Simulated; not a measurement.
# LiBr (Fm-3m): H_i (bond centre, by Br), q = +1, part 2 of 2

Aim: the structure, spin and electronic states of H_i (bond centre, by Br) in LiBr (Fm-3m) with charge +1. The model is a cell of 128 host atoms with 1 H put in.

Plane-wave PAW DFT, PBE; relaxation and single points of a defect supercell at fixed charge in a uniform background.

So far. Step 2 (Relaxing the atoms, PBE): Among the atoms that came to bonding distance: Br54–H129 1.72 Å (from 3.08).

## 3. Levels and charges at this geometry

Level of this step: plane-wave PAW DFT, PBE; single point of a charged defect supercell on the structure relaxed with PBE.

This run also reports how far each state near the gap is spread.

qp1.point/input.yaml reads:

```yaml
crystal:
  checkpoint: "../qp1.relax_smeared.run"
  host: checkpoint
total_charge: 1
basis:
  ecutwfc: 420
  xc_grid: 2
hamiltonian:
  xc: pbe
kpoints:
  mp_grid: { grid: [1, 1, 1] }
scf:
  occupations: { method: fermi_dirac, width: 0.01 }
  max_iter: 60
output:
  forces: true
  eigenvalues: true
  charged_corrections:
    epsilon: 3.56
    static_epsilon: 12.63
    defect_position: [0.3125, 0.4375, 0.6875]
  eigenstates: { localisation: true }
  populations: true
  band_densities: [{ bands: [v1, v1] }, { bands: [c1, c1] }]
  write_density: true
  write_potential: true
  volumetric_format: npy
  elf: true
checkpoint:
  read: "../qp1.relax_smeared.run"
  write: "../qp1.point.run"
  compress: false
  write_wavefunctions: false
  write_every: 100000
```

Launch:

```sh
dft run input.yaml --threads 4 --pin off --max-ram 7536MiB --backend cpu --events-out ev --progress --plain --runs-dir out
```

Numbers of over 12 decimals in the logs are rounded to 6 here.

Output:

```text
[...]
crystal.checkpoint: the structure is that of <dir>, a `relax` run, at its step 12: its result, under pbe at a charge of 1 e; 129 atoms read, 0 with a starting moment; crystal.structure_sha256 for this input is
[...]
Crystal: 129 atoms, lattice volume = 2674.915 Å³
Basis set: ecut = 420 eV, 52201 PW (Γ), exchange–correlation on 216×216×216 points (8 copies of the dense FFT grid, shifted against one another)
Bands: 449, of which v1, the nominal top of the filled ones, is band 320 counted from 1 (319 counted from 0)
Symmetry: 1 space group operations
[...]
k-points: 1
[...]
SCF iter   1: F=—  HF=-191439.208035 eV  |F-HF|=—  |Δ(HF+E_count)|=         —  Δρ=1.27e-6  dr2=6.31e-8  ethr=3.12e-11  ⟨swp⟩=4.0  Hψ=1058  notcnv=0
[...]
SCF iter   2: F=-191439.208035 eV  HF=-191439.208035 eV  |F-HF|=1.21e-8  |Δ(HF+E_count)|=   1.16e-8  Δρ=6.79e-7  dr2=1.42e-8  ethr=9.86e-12  ⟨swp⟩=8.0  Hψ=2243  notcnv=0
SCF 1 converged in 2 iterations: F = -191439.208035 eV  dr2 = 1.42e-8
[...]
SCF converged after 2 iterations
Free energy (F): -191439.208035 eV
[...]
Internal energy: -191439.208035 eV  (E = F + TS)
E sigma→0 (E₀):  -191439.208035 eV
Fermi energy:    4.331269 eV
[...]
--- Forces (eV/Å), atoms counted from 1 ---
  atom   1  Li    -0.00087037     0.00034650    -0.00091925
  atom   2  Br     0.00069885    -0.00040969     0.00021630
  [... 13 atoms left out ...]
  atom  16  Br    -0.00134563    -0.00048961     0.00221553
  [... 5 atoms left out ...]
  atom  22  Br     0.00071074    -0.00021614    -0.00056898
  [... 23 atoms left out ...]
  atom  46  Br    -0.00450931     0.00347454    -0.00429674
  atom  47  Li     0.00029360    -0.00011471    -0.00036324
  atom  48  Br    -0.00044049    -0.00143279     0.00041541
  [... 4 atoms left out ...]
  atom  53  Li     0.00004527     0.00025263    -0.00006123
  atom  54  Br    -0.00056037     0.00186320     0.00010383
  atom  55  Li     0.00057579     0.00041622    -0.00136299
  [... 23 atoms left out ...]
  atom  79  Li     0.00063331    -0.00068331     0.00028498
  [... 49 atoms left out ...]
  atom 129  H      0.00618018    -0.00301592    -0.00147799
  max |Σ_I F_I| component: 5.57e-5 eV/Å
--- Charged-cell corrections in eV (Makov–Payne, q = +1.000 e, ε = 3.560 of the electrons, 12.630 with the ions) ---
[...]
E_corr1          = +0.420799  (monopole, q²α_M/2εL)
  F Makov-Payne    = n/a  (the rows are of the electrons' constant alone; dft place-levels tells what screens the charge)
[...]
--- Band table (eV) ---
[...]
--- Löwdin populations: 129 sites ---
  site symbol       q [e]
     0     Li      2.3751
     1     Br      7.5578
  [... 13 atoms left out ...]
    15     Br      7.5541
  [... 5 atoms left out ...]
    21     Br      7.5611
  [... 23 atoms left out ...]
    45     Br      7.2715
    46     Li      2.3728
    47     Br      7.5612
  [... 4 atoms left out ...]
    52     Li      2.3779
    53     Br      7.2721
    54     Li      2.3712
  [... 23 atoms left out ...]
    78     Li      2.3778
  [... 49 atoms left out ...]
   128      H      0.9041
  spilling = 0.006340 (of n_electrons = 640.000000)
--- Band densities, each state counted as filled ---
  window                                       electrons  max residual (eV)  cut levels
  bands: [v1, v1]                               2.000000             1.9e-9           0
  bands: [c1, c1]                               2.000000             4.0e-5           0
```

Elapsed: 27 s, on 4 threads of Intel Xeon Platinum 8259CL at 2.50GHz (Skylake/Cascade Lake), shared host; peak memory 3.5 GiB.

States next to the filling edge at the first k-point, on the run's own zero (eigenstates.tsv). The participation number counts the atoms that a state is spread over, of 129; bands count from 0.

```
spin  band  energy (eV)  occupation  participation  largest share on  share
both   314        1.912        2.00           33.7              Br20   0.06
both   315        1.913        2.00           38.4              Br58   0.05
both   316        1.917        2.00           39.4              Br12   0.05
both   317        2.012        2.00           71.3              Br26   0.02
both   318        2.024        2.00           73.0              Br26   0.02
both   319        2.025        2.00           71.2             Br114   0.02
both   320        6.630        0.00           11.1              H129   0.18
both   321        7.062        0.00           75.2              H129   0.06
both   322        7.638        0.00          119.3              Li79   0.01
both   323        7.663        0.00          119.1              Li37   0.01
both   324        7.664        0.00          118.5              Li39   0.01
```

Under PBE at the zone centre alone, the highest filled state is spread over 71 of 129 atoms, and the lowest empty one, 4.60 eV above it, is spread over 11 of 129 atoms.

Löwdin populations of the atoms near the centre, and their excess over far atoms of the same element, which can also hold differences between inequivalent host sites (the log counts sites from 0):

```
atom  distance from the centre (Å)  electrons  excess
Br46                          1.22      7.272  -0.285
H129                          1.37      0.904       -
Li55                          1.72      2.371  -0.003
Br54                          2.85      7.272  -0.285
Br22                          3.08      7.561   0.004
Br48                          3.08      7.561   0.004
Br16                          3.15      7.554  -0.003
Li53                          3.19      2.378   0.004
```

Smooth density of the highest filled band in the ac plane at fractional y = 0.438, through the centre.

Values in units of 1e-3 Å⁻³, 13 rows by 16 columns, each cell a mean:
```
0.0 0.0 0.0 0.0 0.1 0.0 0.0 0.0 0.0 0.0 0.1 0.0 0.0 0.1 0.1 0.0
1.4 2.3 0.2 0.0 1.1 1.8 0.1 0.0 1.3 2.6 0.2 0.1 1.7 3.3 0.3 0.1
0.6 2.9 0.9 0.0 0.4 2.1 0.6 0.0 0.6 3.3 1.2 0.0 0.8 4.7 1.8 0.0
0.0 0.1 0.1 0.0 0.0 0.1 0.1 0.0 0.0 0.1 0.1 0.0 0.0 0.1 0.2 0.0
0.6 0.9 0.1 0.0 0.3 0.6 0.1 0.0 0.5 0.6 0.1 0.0 0.7 1.0 0.1 0.0
0.6 3.5 1.2 0.0 0.2 1.6 0.5 0.0 0.6 3.1 0.9 0.0 0.9 4.9 1.7 0.0
0.0 0.2 0.3 0.0 0.0 0.1 0.1 0.0 0.0 0.2 0.3 0.0 0.0 0.3 0.4 0.1
0.6 0.5 0.1 0.0 0.5 0.5 0.1 0.0 0.4 0.3 0.1 0.0 0.5 0.4 0.1 0.0
1.4 5.5 1.0 0.0 1.0 3.8 0.6 0.0 1.2 4.3 0.7 0.0 1.7 6.1 1.2 0.0
0.1 0.9 0.7 0.0 0.1 0.5 0.4 0.0 0.1 0.9 0.6 0.0 0.1 1.2 1.0 0.0
0.3 0.1 0.1 0.0 0.4 0.1 0.0 0.0 0.3 0.1 0.1 0.0 0.3 0.1 0.1 0.0
2.1 5.3 0.5 0.1 1.8 4.5 0.4 0.1 2.2 5.5 0.5 0.1 2.4 6.3 0.7 0.1
0.4 2.3 1.1 0.0 0.3 1.7 0.7 0.0 0.4 2.6 1.2 0.0 0.4 3.0 1.6 0.0
```
Columns run along a (15.6 Å), rows up along c (15.6 Å).

Smooth density of the lowest empty band in the ac plane at fractional y = 0.438, through the centre.

Ten steps, logarithmic in the rise over the least value, from '0' (0.000 Å⁻³) to '9' (0.079 Å⁻³), each cell a mean:
```
00000000000000000000000000000000000000000000
00000000000000000000000000000000000000000000
00000000000000000000000000000000000000000000
00000000000000000000000000000000000000000000
00000000000011100000000000000000000000000000
00000000000012222100000000000000000000000000
00000000000001244432000000000000000000000111
11000000000135545665310000000000000000001111
22100100000147997566532000000000000000000112
22210110001015899854443200000000000000100011
12210000001111367874122210000000000000000001
01111000000111101332001100000000000000000000
00000000000001110000000000000000000000000000
00000000000000000000000000000000000000000000
00000000000000111000000000000000000000000000
00000000000010000000000000000000000000000000
00000000000111211000000000000000000000000000
00000000000011222211000000000000000000000000
00000000000000111111100000000000000000000000
00000000000000000111100000000000000000000000
00000000000000000000000000000000000000000000
00000000000000000000000000000000000000000000
00000000000000000000000000000000000000000000
00000000000000000000000000000000000000000000
```
Columns run along a (15.6 Å), rows up along c (15.6 Å).

ELF in the ac plane at fractional y = 0.438, through the centre. It is the smooth field of the valence electrons, not physical close to the nuclei.

Ten even steps from '0' (0.01) to '9' (0.88), each cell a mean:
```
11211000000112110000000111100000001111000000
47887420001478875200004788742000137887520001
48999974101589999841004899998510148999984100
26999998500269999986102699999961026999998610
01489998610015899997300037999983001489999730
00013455310000134554200001356542000013555420
01221000000133210000000111000000001111000000
37887520001478875310003688742000137887520000
47999985200489989862003799998510048999985100
15899999720169988986201689999962016999999620
00479999840014899998510158999984000489999830
00013455420000135665310001456652000013565420
01111000000012210000000000000000001111000000
37887520000378875200003676642000036887520000
47999985100379999851003799997410047999985100
16999999620159999996201689999861026999999620
00479999830004799998400148999984001489999830
00013555420000134554200001456652000013565420
01111000000011110000000111100000001111000000
47887520001378875200003788742000136887520000
48999985100489999851004899998510048999985100
26999999610169999996202699999961026999998610
01489999830004899998300148999983001489999730
00013555420000135554200001356642000013565420
```
Columns run along a (15.6 Å), rows up along c (15.6 Å).

From the caveats of place-levels on the PBE run of this state at the zone centre alone, each cut to its opening words:

- charge +1: it parts from the run at its places by a charge that spreads by about 3.8 Å along one vector (2.2 Å or more is wide), by its potential at epsilon 3.56, taken [...]
- charge +1: its only k-point is the zone centre, where a defect's energies can be off by tenths of an eV or more
- charge +1: its displacements don't fall off away from the defect: farther atoms stand 0.014 Å off the host's places

## 4. Outcome

```
charge                                                                 : +1
total moment                                                           : none, the run has no spin polarisation
energy gained in the first finished relaxation of this state as set up : 2.67 eV, from the start as set up
largest displacement from the places given at the start                : 1.37 Å
neighbours of H129                                                     : Br 1.71, Br 1.72, Li 2.38, Li 2.39, Br 3.38, Br 3.38, Br 3.38, Br 3.38 Å
highest filled state at the first k-point                              : spread over 71 of 129 atoms
lowest empty state at the first k-point                                : 4.60 eV above it, spread over 11 of 129 atoms
```

In words: At charge +1 the cell relaxes by 2.67 eV from its start (a figure that depends in part on that start) in its first finished relaxation; after the last one (PBE) atoms stand up to 1.37 Å from the places given at the start; at the first k-point the highest filled state is spread over 71 of 129 atoms and the lowest empty one lies 4.60 eV above it. place-levels (PBE) holds charge +1 at 0 μB. The energy fell by 2.671 eV from the randomly displaced start; against the sites as typed, H129 ends farthest off, by 1.37 Å. H129 ends 1.37 Å from where it was put, so the defect's name tells the start alone. Against a neutral run at the same places, place-levels reads the difference in charge as wide (3.85 Å where it is widest against the cell, wide from 2.20 Å); the carrier so read can be that of either run. What this leaves open: PBE makes the gap too small and tends to spread out bound carriers.

[Logs are printed without paths, hosts, clocks, repeated set-up lines and the standing remarks that a program may print on its own settings, such as how far it seeks lower states.]

[Hosts, paths, dates, database ids (printed as entryN), source tags and the programs' standing remarks are cut or masked in the printed files.]

[A defect's name tells the site on which it was built; relaxed atoms can leave that site.]

[For some hosts the program warned that the k-mesh of the response run may be too coarse for force constants and the static dielectric constant; such warnings are not shown here.]
